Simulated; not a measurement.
# The substitutional impurity Cs_K in KTaO3 (Pm-3m) at charge +1, part 2 of 2

Aim: the structure, spin and electronic states of Cs_K in KTaO3 (Pm-3m) with charge +1. The model is a cell of 80 host atoms with 1 K taken out and 1 Cs put in.

Plane-wave PAW DFT, LDA; relaxation and single points of a defect supercell at fixed charge in a uniform background.

So far: The starting structure; Relaxing the atoms, LDA.

## 2. Relaxing the atoms, LDA (continued)

Level of this step: plane-wave PAW DFT, LDA; relaxation of all atoms of a defect supercell at fixed charge in a uniform background.

Step by step:

| step | energy less that of the first step (eV) | largest force component (eV/Å) |
| --- | --- | --- |
| 1 | 0.0000 | 3.8475 |
| 2 | -3.0447 | 1.2839 |
| 3 | -3.8541 | 0.1276 |
| 4 | -3.8478 | 0.1186 |
| 5 | -3.8664 | 0.0168 |
| 6 | -3.8667 | 0.0045 |

Relaxation step 4 was tried and not accepted.

The atoms that moved most (Å, from the sites as typed, ahead of the random displacement, the mean shift of all atoms taken out):

| atom | dx | dy | dz | length |
| --- | --- | --- | --- | --- |
| Ta53 | 0.050 | 0.050 | 0.050 | 0.086 |
| O28 | -0.056 | -0.056 | -0.015 | 0.080 |
| O29 | -0.015 | -0.056 | -0.056 | 0.080 |
| O26 | -0.056 | -0.015 | -0.056 | 0.080 |
| Ta64 | 0.027 | 0.051 | 0.051 | 0.076 |
| Ta34 | 0.051 | 0.051 | 0.027 | 0.076 |
| Ta4 | 0.051 | 0.026 | 0.051 | 0.076 |
| Ta54 | 0.040 | 0.040 | 0.040 | 0.069 |

The largest force component ends at 0.0045 eV/Å, within the tolerance of 0.01 eV/Å. The energy fell by 3.87 eV, counted from the randomly displaced start.

Neighbours of Cs22 at the end:

| atom | distance (Å) |
| --- | --- |
| O6 | 2.813 |
| O38 | 2.813 |
| O69 | 2.813 |
| O7 | 2.849 |
| O35 | 2.849 |
| O65 | 2.849 |
| O10 | 2.849 |
| O40 | 2.849 |
| O67 | 2.849 |
| O26 | 2.884 |
| O29 | 2.884 |
| O28 | 2.884 |

## 3. Levels and charges at this geometry

This run also reports how far each state near the gap is spread, and the spin density at the nuclei.

The input, qp1_M1.point/input.yaml:

```yaml
crystal:
  checkpoint: "../qp1_M1.relax.run"
  host: checkpoint
total_charge: 1
basis:
  ecutwfc: 420
  xc_grid: 2
hamiltonian:
  xc: lda
kpoints:
  mp_grid: { grid: [1, 1, 1], shift: [0.25, 0.25, 0.25] }
magnetization:
  spin_polarized: true
  initial_magnetization: 1
  spin_locking: { lock_magnetization: hard }
scf:
  occupations: { method: fixed }
  max_iter: 80
output:
  forces: true
  eigenvalues: true
  charged_corrections:
    epsilon: 5.45
    static_epsilon: 231.95
    defect_position: [0.375, 0.875, 0.375]
  eigenstates: { localisation: true }
  populations: true
  efg: {}
checkpoint:
  write: "../qp1_M1.point.run"
  compress: false
  write_wavefunctions: false
  write_every: 100000
```

Started as:

```bash
$ dft run input.yaml --threads 4 --pin off --max-ram 6594MiB --backend cpu --events-out ev --progress --plain --runs-dir out
```

Numbers of over 12 decimals in the logs are rounded to 6 here.

Log:

```text
[...]
crystal.checkpoint: the structure is that of <dir>, a `relax` run, at its step 6: its result, under lda at a charge of 1 e; 80 atoms read, 0 with a starting moment; no density is read with it (checkpoint.read); crystal.structure_sha256 for this input is
Cs, Ta: output.efg is read without spin–orbit coupling, which moves field gradients at and beside such atoms by some per cent and up to a factor of two; PAW files take it under magnetization.noncollinear and magnetization.spin_orbit
[...]
Crystal: 80 atoms, lattice volume = 987.560 Å³
Basis set: ecut = 420 eV, 19339 PW (Γ), exchange–correlation on 150×150×150 points (8 copies of the dense FFT grid, shifted against one another)
Bands: 400, of which v1, the nominal top of the filled ones, is band 320 counted from 1 (319 counted from 0)
Symmetry: 1 space group operations
[...]
k-points: 1
[...]
Starting moments: Σ|m| = 1 μB on 80 of 80 sites
[...]
SCF iter   1: F=—  HF=-209641.283897 eV  |F-HF|=—  |Δ(HF+E_count)|=         —  Δρ=2.90e-2 (↑2.82e-2 ↓2.90e-2)  dr2=2.82e1  dr2_m=2.49e-2  M=1.000 μB ∫|m|=1.057 μB  β_m=0.30  ethr=3.10e-3  ⟨swp⟩=4.0  Hψ=2780  notcnv=0  defer=148
[...]
SCF iter  17: F=-209631.556244 eV  HF=-209631.556244 eV  |F-HF|=1.60e-9  |Δ(HF+E_count)|=   3.06e-9  Δρ=3.10e-7 (↑2.69e-7 ↓3.10e-7)  dr2=2.75e-9  dr2_m=8.25e-11  M=1.000 μB ∫|m|=1.255 μB  ethr=6.50e-12  ⟨swp⟩=2.0  Hψ=1319  notcnv=0
SCF 1 converged in 17 iterations: F = -209631.556244 eV  dr2 = 2.75e-9
[...]
SCF converged after 17 iterations
[...]
Magnetization: 1.0000 μB (320.0000 up, 319.0000 down)
Absolute magnetization: 1.2546 μB (∫|ρ↑−ρ↓|, with the PAW one-centre terms)
[...]
Per-site moments (μB) at R_I (Å): [(-0.000404789, 1.129837), (-0.000412534, 1.110508), (-0.0024983, 0.793621), [... 77 left out ...]
Free energy (F): -209631.556244 eV
[...]
Internal energy: -209631.556244 eV  (E = F + TS)
E sigma→0 (E₀):  -209631.556244 eV
Fermi energy:    8.817099 (↑ 8.801159, ↓ 8.817099) eV
[...]
--- Forces (eV/Å), atoms counted from 1 ---
  atom   1  K      0.00074086     0.00029149     0.00099201
  atom   2  K      0.00060263    -0.00083218     0.00018987
  [... 3 atoms left out ...]
  atom   6  O     -0.00124878     0.00143119    -0.00063498
  atom   7  O      0.00044097    -0.00107589     0.00073076
  [... 2 atoms left out ...]
  atom  10  O      0.00033838    -0.00049635    -0.00078467
  [... 11 atoms left out ...]
  atom  22  Cs     0.00299570     0.00302521     0.00347041
  [... 12 atoms left out ...]
  atom  35  O      0.00023583     0.00138584    -0.00095447
  [... 2 atoms left out ...]
  atom  38  O     -0.00013127    -0.00144430     0.00156407
  [... 1 atom left out ...]
  atom  40  O      0.00005692    -0.00098193    -0.00054260
  [... 24 atoms left out ...]
  atom  65  O     -0.00066856     0.00166694    -0.00011693
  [... 1 atom left out ...]
  atom  67  O     -0.00021073    -0.00126076     0.00111977
  [... 1 atom left out ...]
  atom  69  O      0.00068590    -0.00173706    -0.00061784
  [... 11 atoms left out ...]
  max |Σ_I F_I| component: 2.34e-5 eV/Å
--- PAW observables at the nuclei: V_zz in 10²¹ V/m², potentials from the cell's mean, atoms counted from 1 ---
  [... 10 lines on atoms farther from the defect left out ...]
  atom   6  O  V_zz =    +1.550093   η = 0.9208   by run symmetry: allowed
            electrostatic potential = -626.759090 V   contact ρ = 2124.584360 e/Å³   contact ρ_s (e/Å³): all electrons +0.005679, valence +0.041345
  atom   7  O  V_zz =    +1.685113   η = 0.1705   by run symmetry: allowed
[...]
atom  10  O  V_zz =    +1.684113   η = 0.1697   by run symmetry: allowed
[...]
atom  22  Cs V_zz =    +0.659481   η = 0.0084   by run symmetry: allowed
[...]
atom  35  O  V_zz =    +1.686296   η = 0.1702   by run symmetry: allowed
[...]
atom  38  O  V_zz =    +1.548177   η = 0.9199   by run symmetry: allowed
[...]
atom  40  O  V_zz =    +1.685390   η = 0.1693   by run symmetry: allowed
[...]
atom  65  O  V_zz =    +1.686183   η = 0.1699   by run symmetry: allowed
[...]
atom  67  O  V_zz =    +1.685361   η = 0.1696   by run symmetry: allowed
[...]
atom  69  O  V_zz =    +1.549048   η = 0.9195   by run symmetry: allowed
[...]
--- Charged-cell corrections in eV (Makov–Payne, q = +1.000 e, ε = 5.450 of the electrons, 231.950 with the ions) ---
[...]
E_corr1          = +0.383157  (monopole, q²α_M/2εL)
  F Makov-Payne    = n/a  (the rows are of the electrons' constant alone; dft place-levels tells what screens the charge)
[...]
--- Band table (eV) ---
[...]
--- Löwdin populations: 80 sites ---
  site symbol       q [e]    m [muB]
     0      K      8.2089    -0.0004
     1      K      8.2032    -0.0005
  [... 3 atoms left out ...]
     5      O      6.7243     0.0230
     6      O      6.7247     0.0209
  [... 2 atoms left out ...]
     9      O      6.7247     0.0209
  [... 11 atoms left out ...]
    21     Cs      8.0699    -0.0005
  [... 12 atoms left out ...]
    34      O      6.7247     0.0209
  [... 2 atoms left out ...]
    37      O      6.7242     0.0229
  [... 1 atom left out ...]
    39      O      6.7247     0.0209
  [... 24 atoms left out ...]
    64      O      6.7247     0.0209
  [... 1 atom left out ...]
    66      O      6.7247     0.0209
  [... 1 atom left out ...]
    68      O      6.7242     0.0229
  [... 11 atoms left out ...]
  spilling = 0.005150 (of n_electrons = 639.000000)
```

Wall time 98 s (4 threads of Arm Neoverse V2, shared host); peak memory 3.8 GiB.

In the SCF lines HF is the Harris–Foulkes energy and dr2 the Hartree energy of the density residual, in eV; the loop may stop once dr2 is under the threshold and the program's other checks hold. Hψ counts applications of the Hamiltonian.

States next to the filling edge at the first k-point, on the run's own zero (eigenstates.tsv). The participation number counts the atoms that a state is spread over, of 80; bands count from 0.

| spin | band | energy (eV) | occupation | participation | largest share on | share |
| --- | --- | --- | --- | --- | --- | --- |
| down | 313 | 8.540 | 1.00 | 49.4 | O55 | 0.02 |
| down | 314 | 8.806 | 1.00 | 43.7 | O47 | 0.03 |
| down | 315 | 8.806 | 1.00 | 43.8 | O75 | 0.04 |
| down | 316 | 8.815 | 1.00 | 43.9 | O57 | 0.04 |
| down | 317 | 8.815 | 1.00 | 44.0 | O55 | 0.04 |
| down | 318 | 8.817 | 1.00 | 49.8 | O46 | 0.02 |
| down | 319 | 8.864 | 0.00 | 49.1 | O26 | 0.02 |
| down | 320 | 11.480 | 0.00 | 37.5 | Ta3 | 0.04 |
| down | 321 | 11.481 | 0.00 | 37.5 | Ta4 | 0.04 |
| down | 322 | 11.522 | 0.00 | 37.6 | Ta53 | 0.05 |
| down | 323 | 11.619 | 0.00 | 35.0 | Ta24 | 0.04 |
| up | 314 | 8.766 | 1.00 | 46.6 | O27 | 0.03 |
| up | 315 | 8.766 | 1.00 | 46.6 | O25 | 0.03 |
| up | 316 | 8.775 | 1.00 | 49.7 | O55 | 0.02 |
| up | 317 | 8.782 | 1.00 | 46.5 | O37 | 0.03 |
| up | 318 | 8.782 | 1.00 | 46.5 | O5 | 0.03 |
| up | 319 | 8.801 | 1.00 | 49.2 | O20 | 0.02 |
| up | 320 | 11.479 | 0.00 | 37.4 | Ta3 | 0.04 |
| up | 321 | 11.479 | 0.00 | 37.4 | Ta4 | 0.04 |
| up | 322 | 11.523 | 0.00 | 37.5 | Ta53 | 0.05 |
| up | 323 | 11.619 | 0.00 | 34.9 | Ta24 | 0.04 |
| up | 324 | 11.655 | 0.00 | 34.7 | Ta53 | 0.04 |

Under LDA at one point at (¼, ¼, ¼), the highest filled state is spin down, spread over 50 of 80 atoms, and the lowest empty one, 0.05 eV above it, is spin down, spread over 49 of 80 atoms.

Valence electrons by atom (Löwdin), nearest atoms first, with the excess over far atoms of the same element, which can also hold differences between inequivalent host sites (the log counts sites from 0):

| atom | distance from the centre (Å) | electrons | excess |
| --- | --- | --- | --- |
| Cs22 | 0.01 | 8.070 | - |
| O69 | 2.82 | 6.724 | 0.014 |
| O6 | 2.82 | 6.724 | 0.014 |
| O38 | 2.83 | 6.724 | 0.014 |
| O65 | 2.85 | 6.725 | 0.015 |
| O67 | 2.85 | 6.725 | 0.015 |
| O10 | 2.85 | 6.725 | 0.015 |
| O40 | 2.85 | 6.725 | 0.015 |

The atoms' spheres hold 0.94 of the 1 μB, none over 0.03 μB.

Isotropic hyperfine couplings from the contact spin densities (Fermi contact term with core polarisation, no dipolar part), the largest:

| atom | isotope | distance from the centre (Å) | contact spin density (e/Å³) | A (MHz) |
| --- | --- | --- | --- | --- |
| Ta24 | 181Ta | 3.37 | -0.144 | -11.6 |
| Ta63 | 181Ta | 6.49 | -0.132 | -10.6 |
| Ta33 | 181Ta | 6.50 | -0.132 | -10.6 |
| Ta3 | 181Ta | 6.49 | -0.132 | -10.6 |
| Ta44 | 181Ta | 6.52 | -0.131 | -10.6 |
| Ta74 | 181Ta | 6.52 | -0.131 | -10.6 |
| Ta14 | 181Ta | 6.52 | -0.131 | -10.6 |
| Ta53 | 181Ta | 3.51 | -0.129 | -10.4 |
| Ta73 | 181Ta | 3.42 | -0.127 | -10.2 |
| Ta13 | 181Ta | 3.42 | -0.127 | -10.2 |

## 4. A variation

The first relaxation is repeated from another random start, with a change in its input.

The input, qp1_M1.try0/input.yaml:

```yaml
crystal:
  lattice:
    - [0.0, 7.90395622, 7.90395622]
    - [7.90395622, 0.0, 7.90395622]
    - [7.90395622, 7.90395622, 0.0]
  atoms:
    - { symbol: K, position: [0.125, 0.125, 0.125] }
    - { symbol: K, position: [0.375, 0.375, 0.375] }
[... 3 atom lines left out ...]
    - { symbol: O, position: [0.375, 0.125, 0.375] }
    - { symbol: O, position: [0.125, 0.125, 0.375] }
[... 2 atom lines left out ...]
    - { symbol: O, position: [0.375, 0.125, 0.125] }
[... 11 atom lines left out ...]
    - { symbol: Cs, position: [0.375, 0.875, 0.375] }
[... 3 atom lines left out ...]
    - { symbol: O, position: [0.375, 0.625, 0.375] }
[... 1 atom line left out ...]
    - { symbol: O, position: [0.375, 0.875, 0.125] }
    - { symbol: O, position: [0.125, 0.875, 0.375] }
[... 5 atom lines left out ...]
    - { symbol: O, position: [0.125, 0.875, 0.625] }
[... 2 atom lines left out ...]
    - { symbol: O, position: [0.375, 0.875, 0.625] }
[... 1 atom line left out ...]
    - { symbol: O, position: [0.375, 0.625, 0.625] }
[... 24 atom lines left out ...]
    - { symbol: O, position: [0.625, 0.875, 0.125] }
[... 3 atom lines left out ...]
    - { symbol: O, position: [0.625, 0.875, 0.375] }
[... 10 atom lines left out ...]
    - { symbol: O, position: [0.875, 0.625, 0.625] }
  host:
    repeats: [2, 2, 2]
    atoms:
      - { symbol: K, position: [0.25, 0.25, 0.25] }
      - { symbol: K, position: [0.75, 0.75, 0.75] }
      # ... 8 more atoms of the perfect host
total_charge: 1
basis:
  ecutwfc: 420
  xc_grid: 2
hamiltonian:
  xc: lda
kpoints:
  mp_grid: { grid: [1, 1, 1], shift: [0.25, 0.25, 0.25] }
magnetization:
  spin_polarized: true
  initial_magnetization: 1
  spin_locking: { lock_magnetization: hard }
scf:
  occupations: { method: fixed }
  max_iter: 80
output:
  forces: true
  charged_corrections:
    epsilon: 5.45
    static_epsilon: 231.95
    defect_position: [0.375, 0.875, 0.375]
relax:
  f_tol: 0.2
  max_steps: 40
  random_displacement: { amplitude: 0.08, seed: 3804 }
```

Log:

```text
[...]
Crystal: 80 atoms, lattice volume = 987.560 Å³
Basis set: ecut = 420 eV, 19339 PW (Γ), exchange–correlation on 150×150×150 points (8 copies of the dense FFT grid, shifted against one another)
Bands: 400, of which v1, the nominal top of the filled ones, is band 320 counted from 1 (319 counted from 0)
Symmetry: 1 space group operations
k-points: 1
[...]
Starting moments: Σ|m| = 1 μB on 80 of 80 sites
[...]
SCF iter   1: F=—  HF=-209637.605293 eV  |F-HF|=—  |Δ(HF+E_count)|=         —  Δρ=2.99e-2 (↑2.86e-2 ↓2.99e-2)  dr2=2.99e1  dr2_m=1.04e-1  M=1.000 μB ∫|m|=1.063 μB  β_m=0.30  ethr=3.10e-3  ⟨swp⟩=4.0  Hψ=2574  notcnv=0  defer=148
[...]
SCF iter  16: F=-209627.462372 eV  HF=-209627.462375 eV  |F-HF|=2.46e-6  |Δ(HF+E_count)|=   2.54e-7  Δρ=1.58e-5 (↑3.59e-6 ↓1.58e-5)  dr2=3.16e-6  dr2_m=4.73e-7  M=1.000 μB ∫|m|=1.223 μB  ethr=1.33e-9  ⟨swp⟩=2.0  Hψ=1204  notcnv=0
SCF 1 converged in 16 iterations: F = -209627.462372 eV  dr2 = 3.16e-6
[...]
relax step   1: F+E_penalty+E_count = -209627.46237242 eV  Δ(F+E_penalty+E_count) = +0.000e0 eV  max|allowed force component| = 5.085e0 eV/Å  Δτ_max = 0.0000 Å  (16 SCF iters, dr2 threshold 1.00e-4 eV, accepted)
[...]
relax step   2: F+E_penalty+E_count = -209630.83600723 eV  Δ(F+E_penalty+E_count) = -3.374e0 eV  max|allowed force component| = 1.107e0 eV/Å  Δτ_max = 0.1965 Å  (13 SCF iters, dr2 threshold 1.00e-4 eV, accepted)
[...]
atom  29  O      0.00657691     0.01766762    -0.02250216
  [... 8 atoms left out ...]
  atom  38  O      0.01187923    -0.01753519     0.00616043
  [... 26 atoms left out ...]
  atom  65  O      0.00699598     0.01947693    -0.00655842
  [... 1 atom left out ...]
  atom  67  O     -0.00819750     0.01670258     0.00442372
  [... 1 atom left out ...]
  atom  69  O      0.06287181     0.01406938    -0.01056419
  [... 11 atoms left out ...]
  max |Σ_I F_I| component: 6.83e-6 eV/Å
--- Charged-cell corrections in eV (Makov–Payne, q = +1.000 e, ε = 231.950) ---
[...]
E_corr1          = +0.009003  (monopole, q²α_M/2εL)
[...]
--- Band table (eV) ---
[...]
--- Relaxed structure (4 steps of the walk, 4 accepted, 0 SCFs on fresh bases) ---
  F+E_penalty+E_count = -209631.46350134 eV   max|allowed force component| = 1.168e-1 eV/Å
  atoms:
    - { symbol: K, position: [0.125459, 0.125200, 0.124424] }
    - { symbol: K, position: [0.375122, 0.374859, 0.374881] }
    [... 3 atoms left out ...]
    - { symbol: O, position: [0.373740, 0.128874, 0.377764] }
    [... 3 atoms left out ...]
    - { symbol: O, position: [0.375080, 0.128667, 0.122447] }
    [... 11 atoms left out ...]
    - { symbol: Cs, position: [0.375089, 0.874986, 0.375307] }
    [... 3 atoms left out ...]
    - { symbol: O, position: [0.373162, 0.619883, 0.377836] }
    [... 1 atom left out ...]
    - { symbol: O, position: [0.375580, 0.873501, 0.121598] }
    - { symbol: O, position: [0.119595, 0.875009, 0.375458] }
    [... 8 atoms left out ...]
    - { symbol: O, position: [0.375247, 0.873454, 0.631601] }
    [... 26 atoms left out ...]
    - { symbol: O, position: [0.629600, 0.874936, 0.121443] }
    [... 1 atom left out ...]
    - { symbol: O, position: [0.628216, 0.620569, 0.376201] }
    [... 1 atom left out ...]
    - { symbol: O, position: [0.629584, 0.874695, 0.376237] }
    [... 11 atoms left out ...]
[key lines of the parts left out:]
SCF converged after 7 iterations
Magnetization: 1.0000 μB (320.0000 up, 319.0000 down)
Free energy (F): -209631.463501 eV
Fermi energy:    8.841480 (↑ 8.818692, ↓ 8.841480) eV
```

It took 3.8 min on 4 threads; peak memory 4 GiB; 15 min of CPU time.

The run converged with other settings, drawn as a test and not checked for convergence; the results below rest on the first set.

What was changed: loose forces.

Its energy stands 0.093 eV above that of the sound run.

From the caveats of place-levels on the LDA run of this state at one point at (¼, ¼, ¼), each cut to its opening words:

- charge +1 (1 μB): how wide its charge is, is not read beside other atoms or cores, and a band state would take no correction
- charge +1 (1 μB): a band-filling correction moves a carrier to the host's band edge, which changes its energy by -0.101 eV
- charge +1 (1 μB): its alignment with the host at atomic sites is doubtful: the mean over the far sites moves by +0.0501 eV from their farther parts to their nearer, more than [...]
- charge +1 (1 μB): its displacements don't fall off away from the defect: farther atoms stand 0.017 Å off the host's places

## 5. Summary of results

```
charge                                                                 : +1
total moment                                                           : 1.00 μB, locked in the input
energy gained in the first finished relaxation of this state as set up : 3.87 eV, from the randomly displaced start
largest displacement from the ideal sites                              : 0.09 Å
neighbours of Cs22                                                     : O 2.81, O 2.81, O 2.81, O 2.85, O 2.85, O 2.85, O 2.85, O 2.85, O 2.85, O 2.88, O 2.88, O 2.88 Å
move of Cs22 off its site                                              : 0.01 Å
highest filled state at the first k-point                              : spin down, spread over 50 of 80 atoms
lowest empty state at the first k-point                                : 0.05 eV above it, spin down, spread over 49 of 80 atoms
```

**Reading.** At charge +1 the cell relaxes by 3.87 eV from its start (a figure that depends in part on that start) in its first finished relaxation; after the last one (LDA) atoms stand up to 0.09 Å from the ideal sites; at the first k-point the highest filled state is spread over 50 of 80 atoms and the lowest empty one lies 0.05 eV above it. place-levels (LDA) holds charge +1 at 1 μB, and puts (+1/0) at 0.00 eV (with band filling) above the valence top, with a gap of 2.08 eV. The energy fell by 3.867 eV from the randomly displaced start; against the sites as typed, Ta53 ends farthest off, by 0.09 Å, once the mean shift is taken out. Under LDA at one point at (¼, ¼, ¼), the place-levels run that reads this state adds a band-filling term of -0.10 eV, which it does where it finds carriers beyond a band edge of the host. Under LDA the spin or a carrier reads as spread out; as far as it is, those hyperfine couplings shrink as the cell grows and aren't those of a centre alone. Limits: one k-point off the zone centre stands for the whole zone; the static dielectric constant is over ten times the electronic one, which points to a soft mode and may be far too large; LDA makes the gap too small and tends to spread out bound carriers; spin–orbit coupling, which can matter with heavy atoms, is left out.

[Logs are printed without paths, hosts, clocks, repeated set-up lines and the standing remarks that a program may print on its own settings, such as how far it seeks lower states.]

[Hosts, paths, dates, database ids (printed as entryN), source tags and the programs' standing remarks are cut or masked in the printed files.]

[A defect's name tells the site on which it was built; relaxed atoms can leave that site.]

[For some hosts the program warned that the k-mesh of the response run may be too coarse for force constants and the static dielectric constant; such warnings are not shown here.]
